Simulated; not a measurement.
# Magnetic state of CeSiPt3 from several starts

Wanted: the moments of CeSiPt3 and the energy of each order that was tried.

Calculated with an electronic-structure code; PBE with U = 6 eV on Ce f; plane-wave spin-polarised DFT, collinear, default PAW files, self-consistent single point.

The experiments to compare with:

For CePt3Si, tetragonal noncentrosymmetric (7 g single crystal grown in an image furnace), “Low-energy magnetic response of the noncentrosymmetric heavy-fermion superconductor CePt3Si studied via inelastic neutron scattering” (2008, arxiv:0808.2580) gives, by neutron diffraction, integrated magnetic Bragg intensities: moment (ordered Ce moment in the a-b plane) 0.17 ± 0.05 μB [from only four magnetic Bragg peaks, assuming the previously proposed magnetic structure …].

In doubt: a part-filled 4f shell, where there is one, can sit in one of many states, so energies may not be the lowest and differences between runs may mislead.

## Step 1: The starting structure

It takes space group P4mm (No. 99, tetragonal). Conventional cell: a = 4.077 Å, b = 4.077 Å, c = 5.493 Å, α = 90.00°, β = 90.00°, γ = 90.00°. Nearest to Ce lie 4 Pt at 2.97 Å and 4 Si at 3.29 Å. Nearest to Si lie 6 Pt at 2.30 to 3.19 Å and 4 Ce at 3.29 Å. Pt has 2 Si at 2.39 Å nearest. Nearest to Pt lie 1 Si at 2.30 Å and 4 Pt at 2.82 Å and 4 Ce at 2.97 Å. Farther neighbours are not listed.

## Step 2: Run 1 (ferro +)

A self-consistent run from these starting moments shows which magnetic state they lead to.

All moments start parallel, the simplest order.

Input file input.yaml:

```yaml
crystal:
  lattice:
    - [4.07683441, 0.0, 0.0]
    - [0.0, 4.07683441, 0.0]
    - [0.0, 0.0, 5.49257428]
  atoms:
    - { symbol: Ce, position: [0.5, 0.5, 0.7217771], spin: 1.0 }
    - { symbol: Si, position: [0.0, 0.0, 0.01082112] }
    - { symbol: Pt, position: [0.5, 0.0, 0.23775441] }
    - { symbol: Pt, position: [0.0, 0.5, 0.23775441] }
    - { symbol: Pt, position: [0.0, 0.0, 0.59229295] }
magnetization:
  spin_polarized: true
kpoints:
  mp_grid: { grid: [10, 10, 8] }
hamiltonian:
  xc: pbe
  hubbard: { sites: [{ species: Ce, l: f, u_eff: 6.0 }] }
scf:
  occupations: { method: fermi_dirac, width: 0.15 }
checkpoint:
  write: ground.run
  compress: false
  write_wavefunctions: false
  write_every: 100000
```

On the command line:

```sh
$ dft run input.yaml --threads 4 --pin off --max-ram 8192MiB --backend cpu --events-out ev --progress --plain --runs-dir out
```

Numbers of over 12 decimals in the logs are rounded to 6 here.

The log of the run:

```text
Ce: projections on atomic orbitals take those of the free atom [Kr 4d10] 4f1 5s2 5p6 5d1 6s2, of charge +0.00 (hamiltonian.pseudopotentials.projection_atoms); the dataset's partial waves leave at most 1.4e-5 of an orbital's norm unspanned inside its sphere
Si: projections on atomic orbitals take those of the free atom [Ne] 3s2 3p2, of charge +0.00 (hamiltonian.pseudopotentials.projection_atoms); the dataset's partial waves leave at most 6.1e-8 of an orbital's norm unspanned inside its sphere
Pt: projections on atomic orbitals take those of the free atom [Kr 4d10 4f14] 5s2 5p6 5d9 6s1, of charge +0.00 (hamiltonian.pseudopotentials.projection_atoms); the dataset's partial waves leave at most 9.1e-5 of an orbital's norm unspanned inside its sphere
band count auto-derived: 45 (N_el = 70.0; filled up to band 35; 43 by the electrons, moments and atoms)
Engine: dft, aarch64-unknown-linux-gnu
Pseudopotentials: kind: paw
Pseudopotential: Ce, paw, valence charge 12, recommended cutoff 420 eV (normal), Ce.paw
Pseudopotential: Si, paw, valence charge 4, recommended cutoff 420 eV (normal), Si.paw
Pseudopotential: Pt, paw, valence charge 18, recommended cutoff 420 eV (normal), Pt.paw
Functional definition: PBE
  parameter kappa = 0.804
  parameter beta = 0.066725
  exchange = pbe_x(kappa = kappa, mu = beta*pi^2/3)
  correlation = pbe_c(beta = beta)
Crystal: 5 atoms, lattice volume = 91.290 Å³
Basis set: ecut = 420 eV, 1811 PW (Γ)
Bands: 51, of which v1, the nominal top of the filled ones, is band 35 counted from 1 (34 counted from 0)
Symmetry: 8 space group operations
Space group: P4mm (ITA 99), of the structure as read, at distance tolerance 4.5e-5 Å
Magnetic group: BNS 99.163 (UNI 823), of the structure as read, at distance tolerance 4.5e-5 Å
k-points: 105 of 800 (time reversal used)
Non-local potential: Ce, projectors of the file, l = 0: 3, l = 1: 2, l = 2: 2, l = 3: 3
Non-local potential: Si, projectors of the file, l = 0: 2, l = 1: 2, l = 2: 2
Non-local potential: Pt, projectors of the file, l = 0: 3, l = 1: 2, l = 2: 2, l = 3: 1
PAW form: soft (Blöchl's): semilocal exchange-correlation on the pseudo side does not see the compensation charge
PAW one-centre angular grid: Ce, 590 points (default); XC on 64 Gauss nodes
PAW one-centre angular grid: Si, 110 points (default); XC on 64 Gauss nodes
PAW one-centre angular grid: Pt, 590 points (default); XC on 64 Gauss nodes
Initial density: superposition of atomic densities (chi_scale 0.1, normalization cell, long waves kept (reshape's long-wave potential 0.01 eV rms))
Initial wavefunctions: pseudopotential atomic-orbital guess
Functional: x = pbe(κ = 0.804, μ = 0.219515), c = pbe(β = 0.066725)
SCF iter   1: F=—  HF=-44793.663754 eV  |F-HF|=—  |Δ(HF+E_count)|=         —  Δρ=1.08e-1 (↑9.05e-2 ↓1.08e-1)  dr2=6.72e1  dr2_m=5.70e-1  M=1.004 μB ∫|m|=1.090 μB  β_m=0.30  ethr=3.10e-3  ⟨swp⟩=5.8  Hψ=40950  notcnv=0  defer=92
preconditioner: auto → Kerker (q_TF=auto, 2.610 Å⁻¹)  [metal: Δε(μ)=0.006 eV  Ē_g=9.017 eV  σ=0.150 eV  W_gap=0.01  n_scr=28 (ndim 8)  ℏωp=25.8 eV  f_vac=0.001  D(μ)=3.78/eV (n_scr^D=28)]
spin=Collinear: Kerker preconditioning applied to the charge; magnetization (m = ρ↑ − ρ↓) channel mixes plain (no charge-response kernel on spin).
SCF iter   2: F=—  HF=-44786.307580 eV  |F-HF|=—  |Δ(HF+E_count)|=    7.36e0  Δρ=5.49e-2 (↑3.55e-2 ↓5.49e-2)  dr2=9.19e0  dr2_m=2.88e-1  M=1.010 μB ∫|m|=1.038 μB  β_m=0.38  ethr=3.10e-3  ⟨swp⟩=2.1  Hψ=19787  notcnv=0
SCF iter   3: F=—  HF=-44785.056226 eV  |F-HF|=—  |Δ(HF+E_count)|=    1.25e0  Δρ=2.49e-2 (↑1.32e-2 ↓2.49e-2)  dr2=1.15e0  dr2_m=7.73e-2  M=1.017 μB ∫|m|=1.033 μB  β_m=0.57  ethr=3.10e-3  ⟨swp⟩=3.0  Hψ=19364  notcnv=0
SCF iter   4: F=—  HF=-44784.905243 eV  |F-HF|=—  |Δ(HF+E_count)|=   1.51e-1  Δρ=4.77e-3 (↑4.42e-3 ↓4.77e-3)  dr2=9.30e-2  dr2_m=1.63e-3  M=1.017 μB ∫|m|=1.029 μB  β_m=0.64  ethr=1.64e-3  ⟨swp⟩=2.9  Hψ=20446  notcnv=0
SCF iter   5: F=—  HF=-44784.891797 eV  |F-HF|=—  |Δ(HF+E_count)|=   1.34e-2  Δρ=1.55e-3 (↑1.46e-3 ↓1.55e-3)  dr2=1.89e-2  dr2_m=7.40e-5  M=1.026 μB ∫|m|=1.039 μB  β_m=0.79  ethr=1.33e-4  ⟨swp⟩=2.1  Hψ=19557  notcnv=0
SCF iter   6: F=—  HF=-44784.891914 eV  |F-HF|=—  |Δ(HF+E_count)|=   1.17e-4  Δρ=8.26e-4 (↑8.26e-4 ↓7.13e-4)  dr2=9.83e-3  dr2_m=5.54e-6  M=1.031 μB ∫|m|=1.048 μB  β_m=0.81  ethr=2.69e-5  ⟨swp⟩=1.1  Hψ=10774  notcnv=0
SCF iter   7: F=—  HF=-44784.890719 eV  |F-HF|=—  |Δ(HF+E_count)|=   1.20e-3  Δρ=4.63e-4 (↑4.63e-4 ↓4.24e-4)  dr2=2.21e-3  dr2_m=1.06e-6  M=1.033 μB ∫|m|=1.052 μB  β_m=0.90  ethr=1.40e-5  ⟨swp⟩=1.1  Hψ=10751  notcnv=0
SCF iter   8: F=—  HF=-44784.890704 eV  |F-HF|=—  |Δ(HF+E_count)|=   1.46e-5  Δρ=1.68e-4 (↑1.68e-4 ↓1.15e-4)  dr2=2.21e-4  dr2_m=2.99e-6  M=1.035 μB ∫|m|=1.056 μB  β_m=0.91  ethr=3.15e-6  ⟨swp⟩=1.2  Hψ=10965  notcnv=0
SCF iter   9: F=—  HF=-44784.890674 eV  |F-HF|=—  |Δ(HF+E_count)|=   3.06e-5  Δρ=6.49e-5 (↑6.49e-5 ↓5.98e-5)  dr2=4.53e-5  dr2_m=3.19e-8  M=1.035 μB ∫|m|=1.057 μB  β_m=0.95  ethr=3.16e-7  ⟨swp⟩=1.8  Hψ=13953  notcnv=0
Initial density: handed on by an earlier stage of this run
SCF iter   1: F=—  HF=-44784.909526 eV  |F-HF|=—  |Δ(HF+E_count)|=         —  Δρ=1.39e-2 (↑1.39e-2 ↓5.82e-4)  dr2=3.51e-2  dr2_m=4.35e-2  M=1.042 μB ∫|m|=1.081 μB  ethr=1.43e-6  ⟨swp⟩=7.4  Hψ=58845  notcnv=0  defer=128
iteration 1: the SCF starts in the orbital order of the open f shells that the search before it chose, by its bands or by converging an SCF in each of two, with that order's moments; no other order was found more than 0.2 meV higher (one found slightly lower counts as degenerate)
preconditioner: auto → Kerker (q_TF=auto, 2.610 Å⁻¹)  [metal: Δε(μ)=0.001 eV  Ē_g=9.407 eV  σ=0.150 eV  W_gap=0.00  n_scr=28 (ndim 8)  ℏωp=25.8 eV  f_vac=0.001  D(μ)=2.29/eV (n_scr^D=14)]
spin=Collinear: Kerker preconditioning applied to the charge; magnetization (m = ρ↑ − ρ↓) channel mixes plain (no charge-response kernel on spin).
SCF iter   2: F=—  HF=-44784.915397 eV  |F-HF|=—  |Δ(HF+E_count)|=         —  Δρ=9.49e-4 (↑6.74e-4 ↓9.49e-4)  dr2=3.47e-3  dr2_m=1.44e-4  M=1.045 μB ∫|m|=1.093 μB  β_m=0.30  ethr=1.43e-6  ⟨swp⟩=3.2  Hψ=25666  notcnv=0
Mixer restart at iter 2: flushing history
SCF iter   3: F=—  HF=-44784.915088 eV  |F-HF|=—  |Δ(HF+E_count)|=   3.09e-4  Δρ=6.24e-4 (↑3.62e-4 ↓6.24e-4)  dr2=1.17e-3  dr2_m=8.05e-5  M=1.045 μB ∫|m|=1.094 μB  β_m=0.48  ethr=1.43e-6  ⟨swp⟩=2.4  Hψ=15426  notcnv=0
SCF iter   4: F=—  HF=-44784.915010 eV  |F-HF|=—  |Δ(HF+E_count)|=   7.78e-5  Δρ=2.29e-4 (↑1.15e-4 ↓2.29e-4)  dr2=1.16e-4  dr2_m=1.11e-5  M=1.046 μB ∫|m|=1.096 μB  β_m=0.74  ethr=1.43e-6  ⟨swp⟩=2.4  Hψ=14981  notcnv=0
SCF iter   5: F=—  HF=-44784.915005 eV  |F-HF|=—  |Δ(HF+E_count)|=   4.71e-6  Δρ=3.21e-5 (↑2.63e-5 ↓3.21e-5)  dr2=6.14e-6  dr2_m=6.46e-8  M=1.047 μB ∫|m|=1.098 μB  β_m=0.87  ethr=1.65e-7  ⟨swp⟩=2.0  Hψ=16539  notcnv=0
SCF iter   6: F=—  HF=-44784.915005 eV  |F-HF|=—  |Δ(HF+E_count)|=   3.22e-7  Δρ=1.68e-5 (↑1.49e-5 ↓1.68e-5)  dr2=1.21e-6  dr2_m=1.33e-8  M=1.047 μB ∫|m|=1.098 μB  β_m=0.87  ethr=8.77e-9  ⟨swp⟩=2.3  Hψ=15902  notcnv=0
SCF iter   7: F=—  HF=-44784.915005 eV  |F-HF|=—  |Δ(HF+E_count)|=   1.54e-7  Δρ=5.46e-6 (↑5.39e-6 ↓5.46e-6)  dr2=2.46e-7  dr2_m=1.32e-9  M=1.047 μB ∫|m|=1.098 μB  β_m=0.86  ethr=1.73e-9  ⟨swp⟩=2.1  Hψ=14775  notcnv=0
SCF iter   8: F=-44784.915005 eV  HF=-44784.915005 eV  |F-HF|=8.27e-9  |Δ(HF+E_count)|=   2.19e-8  Δρ=1.73e-6 (↑1.73e-6 ↓1.70e-6)  dr2=1.93e-8  dr2_m=1.24e-10  M=1.047 μB ∫|m|=1.098 μB  ethr=1.43e-10  ⟨swp⟩=1.7  Hψ=28111  notcnv=0
SCF 1 converged in 8 iterations: F = -44784.915005 eV  dr2 = 1.93e-8
  greatest PAW one-centre occupation: 1.000 electrons in one spin orbital (limit 2), on the Pt atom at site 4 (counted from 0), in its partial waves of l = 0
SCF converged after 17 iterations (9 of them in the search for the orbital order of the open f shells)
Magnetization: 1.0467 μB (35.5233 up, 34.4767 down)
Absolute magnetization: 1.0809 μB (∫|ρ↑−ρ↓|, with the PAW one-centre terms)
Spin contamination: 0.1545 ħ² per cell (⟨S²⟩ above its minimum at these occupations)
Per-site moments (μB) at R_I (Å): [(0.983730, 1.224791), (-0.000423635, 0.948254), (-0.00163951, 0.985588), (-0.00163951, 0.985588), (-0.00150421, 0.948254)]
Free energy (F): -44784.915005 eV
Harris-Foulkes:  -44784.915005 eV  (|F-HF|=8.27e-9)
Internal energy: -44784.745510 eV  (E = F + TS)
E sigma→0 (E₀):  -44784.830257 eV
Entropy (-TS):   -0.169495 eV (-33.899 meV/atom)
Fermi energy:    17.994988 eV
--- Per-component energies (eV) ---
  E_band       = -610.351263
  E_kinetic    = 2332.441046
  E_local      = -6754.642547  (includes V_loc(G=0)·N_el)
  E_nonlocal   = 584.378072
  E_hartree    = 2637.455091
  E_xc         = -1068.292841
  E_vxc        = -1208.979434  (∫ρ·V_xc dr)
  E_hubbard    = 0.329363  (on-site DFT+U / exact-exchange correction)
  E_vhub       = -2.636674  (the Hubbard potential's part of the band-sum identity)
  E_paw        = -34355.376412  (= ΣΔE_a)
  E_vpaw       = -835.822897  (= ΣTr[D̂ρ^β])
  E_aug_tail   = 0.000641  (compensation charges beyond the density's cutoff)
  E_ewald      = -8161.037922
  E_smearing   = -0.169495  (= −TS)
  E_closure    = 0.000000  (closes the sum)
  Σ components = -44784.915005   (vs F -44784.915005, Δ=0.00e0)
Occupation matrices written to <dir>
```

Run time: 66 s. Hardware: 4 threads of Arm Neoverse V2, shared host; peak memory 1.2 GiB; 4.2 min of CPU time.

Site moment by atom:

```csv
atom,site moment (μB)
Ce1,0.984
Si2,0.000
Pt3,-0.002
Pt4,-0.002
Pt5,-0.002
```

The run ends ferromagnetic, with moments up to 0.984 μB.

## Step 3: Run 2 (antiferro q=(0,1/2,1/2) +−)

Wavevectors q are in fractions of the reciprocal vectors of the first cell as typed.

Now an order with opposed moments, at the same cutoff and smearing.

To compare like with like, the orbital state of the lowest run so far is carried over.

This order needs a doubled cell of 10 atoms.

Input file input.yaml:

```yaml
crystal:
  lattice:
    - [4.07683441, 0.0, 0.0]
    - [0.0, 8.15366882, 0.0]
    - [0.0, 4.07683441, 5.49257428]
  atoms:
    - { symbol: Ce, position: [0.5, 0.88911145, 0.7217771], spin: 1.0 }
    - { symbol: Ce, position: [0.5, 0.38911145, 0.7217771], spin: -1.0 }
    - { symbol: Si, position: [0.0, 0.99458944, 0.01082112] }
    - { symbol: Si, position: [0.0, 0.49458944, 0.01082112] }
    - { symbol: Pt, position: [0.5, 0.881122795, 0.23775441] }
    - { symbol: Pt, position: [0.5, 0.381122795, 0.23775441] }
    - { symbol: Pt, position: [0.0, 0.131122795, 0.23775441] }
    - { symbol: Pt, position: [0.0, 0.631122795, 0.23775441] }
    - { symbol: Pt, position: [0.0, 0.703853525, 0.59229295] }
    - { symbol: Pt, position: [0.0, 0.203853525, 0.59229295] }
magnetization:
  spin_polarized: true
kpoints:
  mp_grid: { grid: [9, 7, 7] }
hamiltonian:
  xc: pbe
  hubbard:
    occupation_matrices:
      a0_more:
        matrix:
          - [0.0057, 0.0, 0.0, 0.0, 0.0, 0.0, 0.0]
          - [0.0, 0.0091, 0.0, 0.0, 0.0, 0.0041, 0.0]
          - [0.0, 0.0, 0.0091, 0.0, 0.0, 0.0, -0.0041]
          - [0.0, 0.0, 0.0, 0.9938, 0.0, 0.0, 0.0]
          - [0.0, 0.0, 0.0, 0.0, 0.0067, 0.0, 0.0]
          - [0.0, 0.0041, 0.0, 0.0, 0.0, 0.0113, 0.0]
          - [0.0, 0.0, -0.0041, 0.0, 0.0, 0.0, 0.0113]
      a0_less:
        matrix:
          - [0.0054, 0.0, 0.0, 0.0, 0.0, 0.0, 0.0]
          - [0.0, 0.008, 0.0, 0.0, 0.0, 0.0032, 0.0]
          - [0.0, 0.0, 0.008, 0.0, 0.0, 0.0, -0.0032]
          - [0.0, 0.0, 0.0, 0.0043, 0.0, 0.0, 0.0]
          - [0.0, 0.0, 0.0, 0.0, 0.0064, 0.0, 0.0]
          - [0.0, 0.0032, 0.0, 0.0, 0.0, 0.0096, 0.0]
          - [0.0, 0.0, -0.0032, 0.0, 0.0, 0.0, 0.0096]
    sites:
      - { site: 0, l: f, u_eff: 6.0, starting_ns: [{ spin: up, occupation_matrix: a0_more }, { spin: down, occupation_matrix: a0_less }] }
      - { site: 1, l: f, u_eff: 6.0, starting_ns: [{ spin: up, occupation_matrix: a0_less }, { spin: down, occupation_matrix: a0_more }] }
scf:
  occupations: { method: fermi_dirac, width: 0.15 }
  lower_state_search: "off"
checkpoint:
  write: ground.run
  compress: false
  write_wavefunctions: false
  write_every: 100000
```

The log of the run:

```text
[...]
band count auto-derived: 89, from the close of a first SCF at 86 (N_el = 140.0; filled up to band 70; 86 by the electrons, moments and atoms)
[...]
Crystal: 10 atoms, lattice volume = 182.580 Å³
Basis set: ecut = 420 eV, 3603 PW (Γ)
Bands: 86, of which v1, the nominal top of the filled ones, is band 70 counted from 1 (69 counted from 0)
Symmetry: 4 space group operations
[...]
k-points: 80 of 441 (time reversal used)
[...]
Starting moments: Σ|m| = 2 μB on 2 of 10 sites
Starting magnetic order: antiferromagnet; a translation exchanges its spin sublattices: spin-degenerate at every k-point
[...]
SCF iter   1: F=—  HF=-89581.615314 eV  |F-HF|=—  |Δ(HF+E_count)|=         —  Δρ=8.61e-2 (↑8.61e-2 ↓8.61e-2)  dr2=7.43e1  dr2_m=1.13e0  M=0.000 μB ∫|m|=2.103 μB  β_m=1.00  ethr=3.10e-3  ⟨swp⟩=6.1  Hψ=27542  notcnv=0
[...]
SCF iter   6: F=—  HF=-89569.810200 eV  |F-HF|=—  |Δ(HF+E_count)|=   1.38e-2  Δρ=1.15e-3 (↑1.15e-3 ↓1.15e-3)  dr2=1.18e-2  dr2_m=1.02e-4  M=0.000 μB ∫|m|=2.166 μB  β_m=0.30  ethr=4.25e-5  ⟨swp⟩=2.6  Hψ=12933  notcnv=0  defer=2
[...]
spin-set hold released at iteration 6 (site moments contracting): the magnetisation degrees of freedom join the quasi-Newton model from the next iteration; the mixer history was flushed
SCF iter   7: F=—  HF=-89569.819777 eV  |F-HF|=—  |Δ(HF+E_count)|=   9.58e-3  Δρ=8.50e-4 (↑8.50e-4 ↓8.50e-4)  dr2=7.84e-3  dr2_m=3.63e-5  M=0.000 μB ∫|m|=2.166 μB  β_m=0.65  ethr=8.40e-6  ⟨swp⟩=1.7  Hψ=7651  notcnv=0  defer=1
[...]
SCF iter  13: F=-89569.827715 eV  HF=-89569.827715 eV  |F-HF|=1.85e-9  |Δ(HF+E_count)|=   3.44e-8  Δρ=1.32e-6 (↑1.32e-6 ↓1.32e-6)  dr2=1.34e-8  dr2_m=2.12e-10  M=0.000 μB ∫|m|=2.164 μB  ethr=7.14e-11  ⟨swp⟩=11.2  Hψ=27188  notcnv=0
SCF 1, on 86 bands, converged in 13 iterations: F = -89569.827715 eV; the run's SCF on all bands comes behind
[...]
The result of the SCF on 86 bands, without forces or a stress, told ahead of the SCF on all bands, whose result is the run's:
SCF converged after 13 iterations
Magnetization: 0.0000 μB (70.0000 up, 70.0000 down)
Absolute magnetization: 2.1296 μB (∫|ρ↑−ρ↓|, with the PAW one-centre terms)
[...]
Per-site moments (μB) at R_I (Å): [(0.981134, 1.224791), (-0.981134, 1.224791), (7.398026272489559e-17, 0.948254), (-6.768706838529152e-17, 0.948254), (2.167239812704299e-16, 0.985588), (-1.9923827993993926e-16, 0.985588), (-0.00149338, 0.985588), (0.00149338, 0.985588), (1.926822748100906e-16, 0.948254), (-1.6457842017422022e-16, 0.948254)]
Free energy (F): -89569.827715 eV
[...]
Internal energy: -89569.483321 eV  (E = F + TS)
E sigma→0 (E₀):  -89569.655518 eV
Entropy (-TS):   -0.344394 eV (-34.439 meV/atom)
Fermi energy:    17.993723 eV
[...]
--- Specified on-site occupations, and those of the state reported ---
  electrons in the specified blocks: 2.1966 specified, 2.1971 found
  site 0 (l=f) ↑: largest change of an orbital's occupation 0.0003; electrons 1.0470 specified, 1.0469 found; spectral distance 0.0001
  site 1 (l=f) ↓: largest change of an orbital's occupation 0.0003; electrons 1.0470 specified, 1.0469 found; spectral distance 0.0001
[...]
--- Band table (eV; the first three rows and the last of 160) ---
  k-point 0 ↑: bands = [... 66 lower, 16.3387, 16.4330, 16.7334, 17.6235, 18.2731, 18.2736, 19.8718, 19.8760, ... 12 higher]
  k-point 1 ↑: bands = [... 66 lower, 16.3788, 16.7739, 17.2015, 17.6236, 18.4715, 18.4720, 19.5817, 19.8589, ... 12 higher]
  k-point 2 ↑: bands = [... 66 lower, 16.5787, 17.5759, 17.6236, 18.0609, 18.7667, 18.7668, 19.0283, 19.3326, ... 12 higher]
  k-point 79 ↓: bands = [... 66 lower, 16.1288, 16.4771, 16.5707, 17.0337, 17.8888, 18.4924, 18.9722, 19.2792, ... 12 higher]
Bands: 89, of which v1, the nominal top of the filled ones, is band 70 counted from 1 (69 counted from 0)
[...]
Starting moments: Σ|m| = 2 μB on 2 of 10 sites; this step starts from the density that it was given
iter 1 solved again at ethr=1.29e-7 eV; its pass at ethr=3.10e-3 eV (dr2=1.81e-4 eV) is discarded
SCF iter   1: F=—  HF=-89569.827716 eV  |F-HF|=—  |Δ(HF+E_count)|=         —  Δρ=1.37e-6 (↑1.37e-6 ↓1.37e-6)  dr2=1.46e-8  dr2_m=2.13e-10  M=0.000 μB ∫|m|=2.164 μB  β_m=0.30  ethr=1.29e-7  ⟨swp⟩=4.9  Hψ=47893  notcnv=0
eigensolver tolerance schedule: the retry pair's looser diagonalisation over-reported the residual by 12373.72 of it (diagonalisation noise at 1.07 of the residual, at the tolerance the schedule requests for it); recorded, not acted on — ethr = c·dr2/N_el stays at c = 1.0e-1
[...]
SCF iter   2: F=-89569.827715 eV  HF=-89569.827715 eV  |F-HF|=6.69e-10  |Δ(HF+E_count)|=   2.96e-7  Δρ=1.02e-6 (↑1.02e-6 ↓1.02e-6)  dr2=7.41e-9  dr2_m=1.87e-10  M=0.000 μB ∫|m|=2.164 μB  ethr=1.05e-11  ⟨swp⟩=10.2  Hψ=34331  notcnv=0
SCF 2 converged in 2 iterations: F = -89569.827715 eV  dr2 = 7.41e-9
SCF converged after 15 iterations (13 of them on 86 bands)
Magnetization: 0.0000 μB (70.0000 up, 70.0000 down)
Absolute magnetization: 2.1296 μB (∫|ρ↑−ρ↓|, with the PAW one-centre terms)
[...]
Per-site moments (μB) at R_I (Å): [(0.981133, 1.224791), (-0.981133, 1.224791), (-8.865617911458414e-17, 0.948254), (1.0369225656042318e-16, 0.948254), (5.691753234241813e-17, 0.985588), (-8.892409743491851e-17, 0.985588), (-0.00149339, 0.985588), (0.00149339, 0.985588), (-5.706698573283177e-17, 0.948254), (5.880605232061479e-17, 0.948254)]
Free energy (F): -89569.827715 eV
[...]
Internal energy: -89569.483321 eV  (E = F + TS)
E sigma→0 (E₀):  -89569.655518 eV
Entropy (-TS):   -0.344394 eV (-34.439 meV/atom)
Fermi energy:    17.993722 eV
[...]
--- Specified on-site occupations, and those of the state reported ---
  electrons in the specified blocks: 2.1966 specified, 2.1971 found
[...]
--- Band table (eV; the first three rows and the last of 160) ---
  k-point 0 ↑: bands = [... 66 lower, 16.3387, 16.4330, 16.7334, 17.6235, 18.2731, 18.2736, 19.8718, 19.8760, ... 15 higher]
  k-point 1 ↑: bands = [... 66 lower, 16.3788, 16.7739, 17.2015, 17.6236, 18.4715, 18.4720, 19.5817, 19.8589, ... 15 higher]
  k-point 2 ↑: bands = [... 66 lower, 16.5787, 17.5759, 17.6236, 18.0609, 18.7667, 18.7668, 19.0283, 19.3326, ... 15 higher]
  k-point 79 ↓: bands = [... 66 lower, 16.1288, 16.4771, 16.5707, 17.0337, 17.8888, 18.4924, 18.9722, 19.2792, ... 15 higher]
Occupation matrices written to <dir>
```

The job ended after 82 s (4 threads; peak memory 2.1 GiB; 5.4 min of CPU time).

Site moment by atom:

```csv
atom,site moment (μB)
Ce1,0.981
Ce2,-0.981
Si3,0.000
Si4,0.000
Pt5,0.000
Pt6,0.000
Pt7,-0.001
Pt8,0.001
Pt9,0.000
Pt10,0.000
```

The run ends antiferromagnetic, with moments up to 0.981 μB, 0.229 meV an atom above the first run in free energy.

(Continued in part 2 of 3.)

[Logs and program files are shortened in this print: banners, set-up blocks, solver, clock and traceback lines can be left out without a mark of their own.]

[Logs are printed without paths, hosts, clocks, repeated set-up lines and the standing remarks that a program may print on its own settings, such as how far it seeks lower states.]

[Hosts, paths, dates, database ids (printed as entryN), source tags and the programs' standing remarks are cut or masked in the printed files.]

[Where a cell is said to come from a database of computed structures, the database is the Materials Project.]
